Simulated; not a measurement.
# SiC (P6_3mc): Bi_C, q = −1

One charge state (−1) of a substitutional impurity in SiC (P6_3mc), run in a cell of 108 host atoms with 1 C taken out and 1 Bi put in.

Main program and level: unnamed code; plane-wave PAW DFT, r2SCAN; relaxation and single points of a defect supercell at fixed charge in a uniform background.

### Step 1. Starting point

The cell holds 108 atoms: 54 Si, 53 C and 1 Bi. Cell: a = 9.236 Å, b = 9.236 Å, c = 15.108 Å, α = 90.0°, β = 90.0°, γ = 120.0°. It derives from SiC (space group P6_3mc). Nearest the centre at fractional (0.556, 0.444, 0.542): Bi59 at 0.00 Å, Si89 at 1.89 Å, Si53 at 1.89 Å, Si101 at 1.89 Å, Si51 at 1.89 Å, C23 at 3.08 Å, C47 at 3.08 Å, C11 at 3.08 Å. The cell carries charge −1.

Screening for the image-charge correction: ε∞ = (7.09, 7.09, 7.35), ε0 = (10.43, 10.43, 10.95), computed on the host (DFPT, PBEsol, on the r2SCAN cell), and a cell off the functional's own equilibrium shifts the ionic part.

The cell's shortest repeat is 9.2 Å.

The total moment is held at 2 μB.

### Step 2. Relaxing the atoms, r2SCAN

Each atom starts 0.05 Å or so off its site in a random direction: a symmetric start keeps its symmetry, and would miss off-centre moves and Jahn–Teller distortions. Forces are taken at one point at (¼, ¼, ¼). The cell holds 1 electron more than the neutral one, with a uniform background that keeps it neutral on the whole. The moment is locked at 2 μB to get this spin state; other moments, where tried, are runs of their own.

Input file qm1_M2.relax/input.yaml:

```yaml
crystal:
  lattice:
    - [3.07866498, 0.0, 0.0]
    - [-1.53933249, 2.66620208, 0.0]
    - [0.0, 0.0, 15.1078644]
  atoms:
    - { symbol: Si, position: [0.33333333, 0.66666667, 0.8329854] }
    - { symbol: Si, position: [0.66666667, 0.33333333, 0.3329854] }
    - { symbol: Si, position: [0.66666667, 0.33333333, 0.66650102] }
    - { symbol: Si, position: [0.33333333, 0.66666667, 0.16650102] }
    - { symbol: Si, position: [0.0, 0.0, 0.49972248] }
    - { symbol: Si, position: [0.0, 0.0, 0.99972248] }
    - { symbol: C, position: [0.0, 0.0, 0.87436694] }
    - { symbol: C, position: [0.0, 0.0, 0.37436694] }
    - { symbol: C, position: [0.33333333, 0.66666667, 0.70799668] }
    - { symbol: C, position: [0.66666667, 0.33333333, 0.20799668] }
    - { symbol: C, position: [0.66666667, 0.33333333, 0.54152848] }
    - { symbol: C, position: [0.33333333, 0.66666667, 0.04152848] }
  supercell: [3, 3, 1]
  defects: [{ substitution: { at: 58, symbol: Bi } }]
total_charge: -1
basis:
  ecutwfc: 500
  xc_grid: 2
hamiltonian:
  xc: r2scan
  pseudopotentials: { kind: paw, paw: { folder: soft_1 } }
kpoints:
  mp_grid: { grid: [1, 1, 1], shift: [0.25, 0.25, 0.25] }
magnetization:
  spin_polarized: true
  initial_magnetization: 2
  spin_locking: { lock_magnetization: hard }
scf:
  occupations: { method: fixed }
  max_iter: 80
output:
  forces: true
  charged_corrections:
    epsilon: [7.09, 7.09, 7.35]
    static_epsilon: [10.43, 10.43, 10.95]
relax:
  f_tol: 0.02
  max_steps: 80
  random_displacement: { amplitude: 0.05, seed: 9026 }
checkpoint:
  write: "../qm1_M2.relax.run"
  compress: false
  write_wavefunctions: true
  write_every: 100000
```

Launch:

```bash
> dft run input.yaml --threads 8 --pin off --max-ram 15073MiB --backend cpu --events-out ev --progress --plain --runs-dir out
```

Numbers of over 12 decimals in the logs are rounded to 6 here.

What it wrote:

```text
[... repeated set-up lines and file paths are left out, and long positions are rounded to six places ...]
Warning: This run holds its total moment fixed (magnetization.spin_locking.lock_magnetization: hard) and mixes its density by anderson or broyden (scf.mixing.algorithm, typed or taken by auto). [...]
Engine: dft, aarch64-unknown-linux-gnu
Pseudopotentials: kind: paw
Pseudopotential: Si, paw, valence charge 4, recommended cutoff 500 eV (meta_gga), soft_1/Si.paw
Pseudopotential: C, paw, valence charge 4, recommended cutoff 500 eV (meta_gga), soft_1/C.paw
Pseudopotential: Bi, paw, valence charge 15, recommended cutoff 500 eV (meta_gga), soft_1/Bi.paw
Functional definition: r2SCAN
  parameter k0 = 0.174
  parameter k1 = 0.065
  parameter a1 = 4.9479
  exchange = r2scan_x(k0 = k0, k1 = k1, a1 = a1)
  correlation = r2scan_c
Crystal: 108 atoms, lattice volume = 1116.095 Å³
Basis set: ecut = 500 eV, 28399 PW (Γ), exchange–correlation on 144×144×240 points (8 copies of the dense FFT grid, shifted against one another)
Bands: 331, of which v1, the nominal top of the filled ones, is band 222 counted from 1 (221 counted from 0)
Symmetry: 1 space group operations
k-points: 1
Non-local potential: Si, projectors of the file, l = 0: 2, l = 1: 2, l = 2: 1
Non-local potential: C, projectors of the file, l = 0: 2, l = 1: 2, l = 2: 1
Non-local potential: Bi, projectors of the file, l = 0: 2, l = 1: 2, l = 2: 2, l = 3: 1
PAW form: soft (Blöchl's): semilocal exchange-correlation on the pseudo side does not see the compensation charge
PAW frozen core: Si, regenerated for the run's functional (the file was generated under x = pbe(κ = 0.804, μ = 0.219515), c = pbe(β = 0.066725))
PAW frozen core: C, regenerated for the run's functional (the file was generated under x = pbe(κ = 0.804, μ = 0.219515), c = pbe(β = 0.066725))
PAW frozen core: Bi, regenerated for the run's functional (the file was generated under x = pbe(κ = 0.804, μ = 0.219515), c = pbe(β = 0.066725))
PAW one-centre angular grid: Si, 302 points (default); XC on 160 Gauss nodes
PAW one-centre angular grid: C, 302 points (default); XC on 219 of its mesh's 2255 points in the sphere
PAW one-centre angular grid: Bi, 590 points (default); XC on 160 Gauss nodes
Initial density: superposition of atomic densities (chi_scale 0.1, normalization cell)
Starting moments: Σ|m| = 2 μB on 108 of 108 sites
Initial wavefunctions: pseudopotential atomic-orbital guess
Functional: x = r2scan, c = r2scan; τ floored in thin density (d = 2e-4 eV/Å³)
SCF iter   1: F=—  HF=-60325.666956 eV  |F-HF|=—  |Δ(HF+E_count)|=         —  Δρ=7.15e-2 (↑7.05e-2 ↓7.15e-2)  dr2=2.80e2  dr2_τ=7.40e0  dr2_m=8.41e-3  M=2.000 μB ∫|m|=2.000 μB  β_m=1.20  ethr=3.10e-3  ⟨swp⟩=5.0  Hψ=2682  notcnv=0  defer=212
preconditioner: auto → Resta (q_TF=auto, 2.340 Å⁻¹)  ε∞=3.8  [insulator: Δε(μ)=0.235 eV  Ē_g=13.772 eV  n_scr=244 (ndim 8)  ℏωp=23.2 eV  f_vac=0.000  ε∞_Penn≈3.8]
spin=Collinear: Resta preconditioning applied to the charge; magnetization (m = ρ↑ − ρ↓) channel mixes plain (no charge-response kernel on spin).
SCF iter   2: F=—  HF=-60271.275543 eV  |F-HF|=—  |Δ(HF+E_count)|=    5.44e1  Δρ=4.14e-2 (↑4.13e-2 ↓4.14e-2)  dr2=9.11e1  dr2_τ=3.77e-1  dr2_m=2.66e-3  M=2.000 μB ∫|m|=2.074 μB  β_m=1.20  ethr=3.10e-3  ⟨swp⟩=3.0  Hψ=1122  notcnv=0  defer=213  κ⁻¹=1.0e0(r=1)
SCF iter   3: F=—  HF=-60254.497003 eV  |F-HF|=—  |Δ(HF+E_count)|=    1.68e1  Δρ=1.57e-2 (↑1.57e-2 ↓1.57e-2)  dr2=7.75e0  dr2_τ=3.37e-2  dr2_m=1.85e-3  M=2.000 μB ∫|m|=2.136 μB  β_m=1.20  ethr=3.10e-3  ⟨swp⟩=3.0  Hψ=1012  notcnv=0  defer=211  κ⁻¹=6.3e-2(r=2)
SCF iter   4: F=—  HF=-60255.224005 eV  |F-HF|=—  |Δ(HF+E_count)|=   7.27e-1  Δρ=1.04e-2 (↑1.04e-2 ↓1.03e-2)  dr2=2.74e0  dr2_τ=1.45e-2  dr2_m=4.57e-4  M=2.000 μB ∫|m|=2.121 μB  β_m=1.20  ethr=1.74e-3  ⟨swp⟩=3.0  Hψ=951  notcnv=0  defer=214  κ⁻¹=4.4e-3(r=3)
SCF iter   5: F=—  HF=-60255.645795 eV  |F-HF|=—  |Δ(HF+E_count)|=   4.22e-1  Δρ=2.31e-3 (↑2.29e-3 ↓2.31e-3)  dr2=1.67e-1  dr2_τ=1.28e-3  dr2_m=7.43e-4  M=2.000 μB ∫|m|=2.101 μB  β_m=1.20  ethr=6.17e-4  ⟨swp⟩=2.5  Hψ=891  notcnv=0  defer=214  κ⁻¹=1.0e-3(r=4)
SCF iter   6: F=—  HF=-60255.693241 eV  |F-HF|=—  |Δ(HF+E_count)|=   4.74e-2  Δρ=7.93e-4 (↑7.93e-4 ↓7.86e-4)  dr2=3.61e-2  dr2_τ=1.28e-4  dr2_m=2.02e-4  M=2.000 μB ∫|m|=2.098 μB  β_m=1.20  ethr=3.77e-5  ⟨swp⟩=4.0  Hψ=907  notcnv=0  defer=214  κ⁻¹=9.0e-5(r=5)
SCF iter   7: F=—  HF=-60255.694459 eV  |F-HF|=—  |Δ(HF+E_count)|=   1.22e-3  Δρ=5.78e-4 (↑5.78e-4 ↓5.57e-4)  dr2=9.26e-3  dr2_τ=9.59e-5  dr2_m=9.90e-5  M=2.000 μB ∫|m|=2.097 μB  β_m=1.20  ethr=8.13e-6  ⟨swp⟩=3.0  Hψ=753  notcnv=0  defer=214  κ⁻¹=3.7e-5(r=6)
SCF iter   8: F=—  HF=-60255.695696 eV  |F-HF|=—  |Δ(HF+E_count)|=   1.24e-3  Δρ=2.70e-4 (↑2.64e-4 ↓2.70e-4)  dr2=4.19e-3  dr2_τ=1.19e-5  dr2_m=3.77e-5  M=2.000 μB ∫|m|=2.099 μB  β_m=1.20  ethr=2.09e-6  ⟨swp⟩=2.0  Hψ=1100  notcnv=0  defer=214  κ⁻¹=5.9e-6(r=7)
SCF iter   9: F=—  HF=-60255.696446 eV  |F-HF|=—  |Δ(HF+E_count)|=   7.50e-4  Δρ=1.17e-4 (↑1.17e-4 ↓9.92e-5)  dr2=2.41e-3  dr2_τ=3.36e-6  dr2_m=1.83e-5  M=2.000 μB ∫|m|=2.098 μB  β_m=1.20  ethr=9.43e-7  ⟨swp⟩=2.0  Hψ=837  notcnv=0  defer=214  κ⁻¹=1.6e-6(r=8)
SCF iter  10: F=—  HF=-60255.696406 eV  |F-HF|=—  |Δ(HF+E_count)|=   4.00e-5  Δρ=5.04e-5 (↑5.04e-5 ↓4.25e-5)  dr2=3.97e-4  dr2_τ=4.39e-7  dr2_m=4.56e-6  M=2.000 μB ∫|m|=2.097 μB  β_m=1.20  ethr=5.42e-7  ⟨swp⟩=1.5  Hψ=455  notcnv=0  defer=214  κ⁻¹=1.2e-6(r=8)
SCF iter  11: F=—  HF=-60255.696407 eV  |F-HF|=—  |Δ(HF+E_count)|=   1.44e-6  Δρ=1.75e-5 (↑1.75e-5 ↓1.72e-5)  dr2=2.58e-5  dr2_τ=5.97e-8  dr2_m=1.27e-7  M=2.000 μB ∫|m|=2.097 μB  β_m=1.20  ethr=8.94e-8  ⟨swp⟩=2.5  Hψ=628  notcnv=0  defer=214  κ⁻¹=2.1e-6(r=8)
SCF iter  12: F=-60255.696403 eV  HF=-60255.696404 eV  |F-HF|=1.01e-6  |Δ(HF+E_count)|=   2.93e-6  Δρ=9.05e-6 (↑9.05e-6 ↓9.00e-6)  dr2=2.26e-6  dr2_τ=1.38e-8  dr2_m=2.38e-8  M=2.000 μB ∫|m|=2.098 μB  ethr=2.25e-9  ⟨swp⟩=4.5  Hψ=1930  notcnv=0
SCF 1 converged in 12 iterations: F = -60255.696403 eV  dr2 = 2.26e-6
  greatest PAW one-centre occupation: 0.986 electrons in one spin orbital (limit 2), on the Bi atom at site 58 (counted from 0), in its partial waves of l = 2
relax step   1: F+E_penalty+E_count = -60255.69640329 eV  Δ(F+E_penalty+E_count) = +0.000e0 eV  max|allowed force component| = 2.257e1 eV/Å  Δτ_max = 0.0000 Å  (12 SCF iters, dr2 threshold 1.00e-5 eV, accepted)
[... the SCF cycles and remarks between the steps are left out from here to the last step ...]
[...]
SCF iter   3: F=—  HF=-60274.993157 eV  |F-HF|=—  |Δ(HF+E_count)|=   1.46e-4  Δρ=5.90e-5 (↑5.90e-5 ↓5.90e-5)  dr2=1.24e-4  dr2_τ=3.37e-7  dr2_m=4.54e-8  M=2.000 μB ∫|m|=2.187 μB  β_m=1.20  ethr=1.79e-7  ⟨swp⟩=2.5  Hψ=876  notcnv=0  defer=213  κ⁻¹=3.4e-1(r=2)
SCF iter   4: F=—  HF=-60274.993124 eV  |F-HF|=—  |Δ(HF+E_count)|=   3.32e-5  Δρ=2.01e-5 (↑2.01e-5 ↓2.01e-5)  dr2=1.06e-5  dr2_τ=5.17e-8  dr2_m=3.37e-8  M=2.000 μB ∫|m|=2.186 μB  β_m=1.20  ethr=2.79e-8  ⟨swp⟩=2.0  Hψ=805  notcnv=0  defer=207  κ⁻¹=6.2e-3(r=3)
SCF iter   5: F=—  HF=-60274.992677 eV  |F-HF|=—  |Δ(HF+E_count)|=   4.47e-4  Δρ=9.73e-6 (↑9.68e-6 ↓9.73e-6)  dr2=2.31e-6  dr2_τ=1.34e-8  dr2_m=5.13e-9  M=2.000 μB ∫|m|=2.186 μB  β_m=1.20  ethr=2.39e-9  ⟨swp⟩=2.0  Hψ=781  notcnv=0  defer=207  κ⁻¹=9.0e-4(r=4)
SCF iter   6: F=—  HF=-60274.992678 eV  |F-HF|=—  |Δ(HF+E_count)|=   7.60e-7  Δρ=4.29e-6 (↑4.26e-6 ↓4.29e-6)  dr2=4.53e-7  dr2_τ=2.88e-9  dr2_m=1.90e-9  M=2.000 μB ∫|m|=2.187 μB  β_m=1.20  ethr=5.20e-10  ⟨swp⟩=3.0  Hψ=889  notcnv=0  defer=207  κ⁻¹=2.2e-4(r=5)
SCF iter   7: F=—  HF=-60274.992678 eV  |F-HF|=—  |Δ(HF+E_count)|=   2.30e-7  Δρ=1.02e-6 (↑1.02e-6 ↓9.75e-7)  dr2=4.12e-8  dr2_τ=1.70e-10  dr2_m=7.17e-10  M=2.000 μB ∫|m|=2.186 μB  β_m=1.20  ethr=2.25e-11  ⟨swp⟩=4.0  Hψ=1884  notcnv=0  κ⁻¹=4.1e-5(r=6)
SCF iter   8: F=-60274.992678 eV  HF=-60274.992678 eV  |F-HF|=7.61e-9  |Δ(HF+E_count)|=   1.26e-8  Δρ=6.65e-7 (↑6.63e-7 ↓6.65e-7)  dr2=1.51e-8  dr2_τ=8.04e-11  dr2_m=6.62e-11  M=2.000 μB ∫|m|=2.186 μB  ethr=9.28e-12  ⟨swp⟩=3.0  Hψ=1440  notcnv=0
SCF 7 converged in 8 iterations: F = -60274.992678 eV  dr2 = 1.51e-8
relax step   7: F+E_penalty+E_count = -60274.99267805 eV  Δ(F+E_penalty+E_count) = -5.753e-4 eV  max|allowed force component| = 7.739e-3 eV/Å  Δτ_max = 0.0033 Å  (8 SCF iters, accepted)
NSCF: frozen V_eff on 1 k-points
the band table was solved once a step of the walk had ended and its energy, with any forces and stress, was formed, with the checks that follow a solve (3498 applications of the Hamiltonian). They found nothing against the state; [...]
iter 1 solved again at ethr=3.38e-12 eV; its pass at ethr=3.10e-3 eV (dr2=1.50e-8 eV) is discarded
SCF iter   1: F=—  HF=-60274.992678 eV  |F-HF|=—  |Δ(HF+E_count)|=         —  Δρ=6.65e-7 (↑6.63e-7 ↓6.65e-7)  dr2=1.50e-8  dr2_τ=8.04e-11  dr2_m=6.68e-11  M=2.000 μB ∫|m|=2.186 μB  β_m=1.20  ethr=3.38e-12  ⟨swp⟩=1.0  Hψ=1840  notcnv=0
SCF iter   2: F=-60274.992678 eV  HF=-60274.992678 eV  |F-HF|=5.90e-9  |Δ(HF+E_count)|=   4.85e-9  Δρ=5.00e-7 (↑5.00e-7 ↓4.96e-7)  dr2=7.59e-9  dr2_τ=4.19e-11  dr2_m=3.25e-12  M=2.000 μB ∫|m|=2.186 μB  ethr=3.38e-12  ⟨swp⟩=2.0  Hψ=1114  notcnv=0
SCF 8 converged in 2 iterations: F = -60274.992678 eV  dr2 = 7.59e-9
NSCF: frozen V_eff on 1 k-points
the band table was solved once a step of the walk had ended and its energy, with any forces and stress, was formed, with the checks that follow a solve (2129 applications of the Hamiltonian). They found nothing against the state; [...]
SCF converged after 2 iterations
Stability not checked: this state was not tested for a lower state beside it, because the mixer in use, unlike msr1, does not test its closes by its own steps (another_mixer; see scf.mixing.algorithm and scf.lower_state_search)
Magnetization: 2.0000 μB (223.0000 up, 221.0000 down)
Absolute magnetization: 2.1918 μB (∫|ρ↑−ρ↓|, with the PAW one-centre terms)
Spin contamination: 0.0078 ħ² per cell (⟨S²⟩ above its minimum at these occupations)
Per-site moments (μB) at R_I (Å): [(0.00223496, 0.775347), (0.00426428, 0.767155), (0.00559586, 0.775256), [... 105 left out ...]
Free energy (F): -60274.992678 eV
Harris-Foulkes:  -60274.992678 eV  (|F-HF|=5.90e-9)
Internal energy: -60274.992678 eV  (E = F + TS)
E sigma→0 (E₀):  -60274.992678 eV
Fermi energy:    12.358805 (↑ 12.446534, ↓ 10.174796) eV
--- Per-component energies (eV) ---
  E_band       = 1384.823447
  E_kinetic    = 7444.046113
  E_local      = -6465.886688  (includes V_loc(G=0)·N_el)
  E_nonlocal   = 2777.129953
  E_hartree    = 2306.526908
  E_xc         = -5597.176323
  E_vxc        = -6476.135148  (∫ρ·V_xc dr)
  E_paw        = -44069.081429  (= ΣΔE_a)
  E_vpaw       = -811.603553  (= ΣTr[D̂ρ^β])
  E_aug_tail   = 0.000949  (compensation charges beyond the density's cutoff)
  E_vtau       = 304.218509  (kinetic-family band-sum trace: ∫τ·v_τ [+ j·A + Jᵃ·Aᵃ] dr)
  E_ewald      = -16665.987119
  E_core_change = -4.565042  (= ΣΔE_core)
  E_smearing   = -0.000000  (= −TS)
  E_closure    = 0.000000  (closes the sum)
  E_deformation_potential = -18.432702  (in the stress; not in F)
  Σ components = -60274.992678   (vs F -60274.992678, Δ=0.00e0)
--- Forces (eV/Å), atoms counted from 1 ---
  atom   1  Si     0.00176517    -0.00312500     0.00272740
  atom   2  Si     0.00045635     0.00017146    -0.00270865
  [... 8 atoms left out ...]
  atom  11  C      0.00202617     0.00085607     0.00170077
  [... 11 atoms left out ...]
  atom  23  C     -0.00585984     0.00187101     0.00063329
  [... 23 atoms left out ...]
  atom  47  C      0.00664334     0.00453177    -0.00508723
  [... 3 atoms left out ...]
  atom  51  Si     0.00010212     0.00358926     0.00230168
  [... 1 atom left out ...]
  atom  53  Si     0.00331877    -0.00000843    -0.00307726
  [... 5 atoms left out ...]
  atom  59  Bi     0.00278351     0.00290613    -0.00305547
  [... 11 atoms left out ...]
  atom  71  C     -0.00228746     0.00642732     0.00042457
  [... 17 atoms left out ...]
  atom  89  Si    -0.00773965     0.00633587     0.00456202
  [... 11 atoms left out ...]
  atom 101  Si     0.00438832    -0.00414754    -0.00116152
  [... 5 atoms left out ...]
  atom 107  C     -0.00040989    -0.00191507    -0.00062074
  [... 1 atom left out ...]
  max |Σ_I F_I| component: 3.26e-2 eV/Å
--- Charged-cell corrections in eV (Makov–Payne, q = -1.000 e, ε = [10.430, 10.430, 10.950]) ---
  F (periodic)     = -60274.992678  (uncorrected; the corrections below are reported, never added to it)
  E_corr1          = +0.166523  (monopole, q²α_M/2ε̄L, of the cell on which ε is isotropic)
  F Makov-Payne    = -60274.826155  (F + E_corr1; no measured alignment; for a localised charge, not one spread in a band: unchecked)
  no potential alignment in this run, which stands beside a crystal: run the host's input off dft write-host-input, and read the two finished runs by dft place-levels (neither reads a slab, a wire or a sheet, whose cell leaves a vacuum)
--- Band table (eV) ---
  k-point 0 ↑: bands = ["-12.3276", "-12.3153", "-12.3137", "-12.1525", [... 323 left out ...] "18.4581", "18.4950", "18.5105", "18.5301"]
  k-point 0 ↓: bands = ["-12.3204", "-12.3083", "-12.3069", "-12.1453", [... 323 left out ...] "18.4901", "18.5334", "18.5500", "18.5626"]
--- Relaxed structure (7 steps of the walk, 6 accepted, 0 SCFs on fresh bases) ---
  F+E_penalty+E_count = -60274.99267805 eV   max|allowed force component| = 7.739e-3 eV/Å
  atoms:
    - { symbol: Si, position: [0.112733, 0.221369, 0.833545] }
    - { symbol: Si, position: [0.219041, 0.109024, 0.328985] }
    [... 8 atoms left out ...]
    - { symbol: C, position: [0.215789, 0.103574, 0.542268] }
    [... 11 atoms left out ...]
    - { symbol: C, position: [0.215348, 0.445587, 0.542346] }
    [... 23 atoms left out ...]
    - { symbol: C, position: [0.553335, 0.104183, 0.542110] }
    [... 3 atoms left out ...]
    - { symbol: Si, position: [0.556373, 0.444291, 0.700642] }
    [... 1 atom left out ...]
    - { symbol: Si, position: [0.279123, 0.306268, 0.488647] }
    [... 5 atoms left out ...]
    - { symbol: Bi, position: [0.553433, 0.446567, 0.544751] }
    [... 11 atoms left out ...]
    - { symbol: C, position: [0.553763, 0.784128, 0.542507] }
    [... 17 atoms left out ...]
    - { symbol: Si, position: [0.690342, 0.309543, 0.489080] }
    [... 11 atoms left out ...]
    - { symbol: Si, position: [0.693552, 0.721025, 0.488678] }
    [... 5 atoms left out ...]
    - { symbol: C, position: [0.896211, 0.783911, 0.542346] }
    [... 1 atom left out ...]
```

It took 4.4 min on 8 threads of Arm Neoverse V2, shared host; peak memory 5.5 GiB; 34 min of CPU time.

Relaxation path:

```csv
step,energy less that of the first step (eV),largest force component (eV/Å)
1,0.0000,22.5651
2,-12.7568,9.2900
3,-18.6717,2.5809
4,-19.2716,0.4682
5,-19.2413,0.6475
6,-19.2957,0.0480
7,-19.2963,0.0077
```

Relaxation step 5 was tried and not accepted.

The atoms that moved most (Å, from the sites as typed, ahead of the random displacement):

```csv
atom,dx,dy,dz,length
Si51,0.008,-0.002,0.514,0.514
Si101,-0.003,0.434,-0.169,0.466
Si53,-0.376,-0.217,-0.169,0.466
Si89,0.328,-0.191,-0.163,0.413
C93,0.066,0.031,0.101,0.125
C45,0.008,-0.068,0.101,0.122
C57,-0.046,0.030,0.108,0.121
C56,-0.069,-0.020,-0.097,0.120
```

The largest force component ends at 0.0077 eV/Å, within the tolerance of 0.02 eV/Å. The energy fell by 19.30 eV, counted from the randomly displaced start.

Neighbours of Bi59 at the end:

```csv
atom,distance (Å)
Si89,2.347
Si53,2.352
Si101,2.353
Si51,2.356
C71,3.116
C23,3.118
C107,3.141
C57,3.142
C11,3.144
C95,3.162
C47,3.162
C45,3.173
C93,3.177
```

(Continued in part 2 of 2.)

[Logs are printed without paths, hosts, clocks, repeated set-up lines and the standing remarks that a program may print on its own settings, such as how far it seeks lower states.]

[Hosts, paths, dates, database ids (printed as entryN), source tags and the programs' standing remarks are cut or masked in the printed files.]

[A defect's name tells the site on which it was built; relaxed atoms can leave that site.]

[For some hosts the program warned that the k-mesh of the response run may be too coarse for force constants and the static dielectric constant; such warnings are not shown here.]
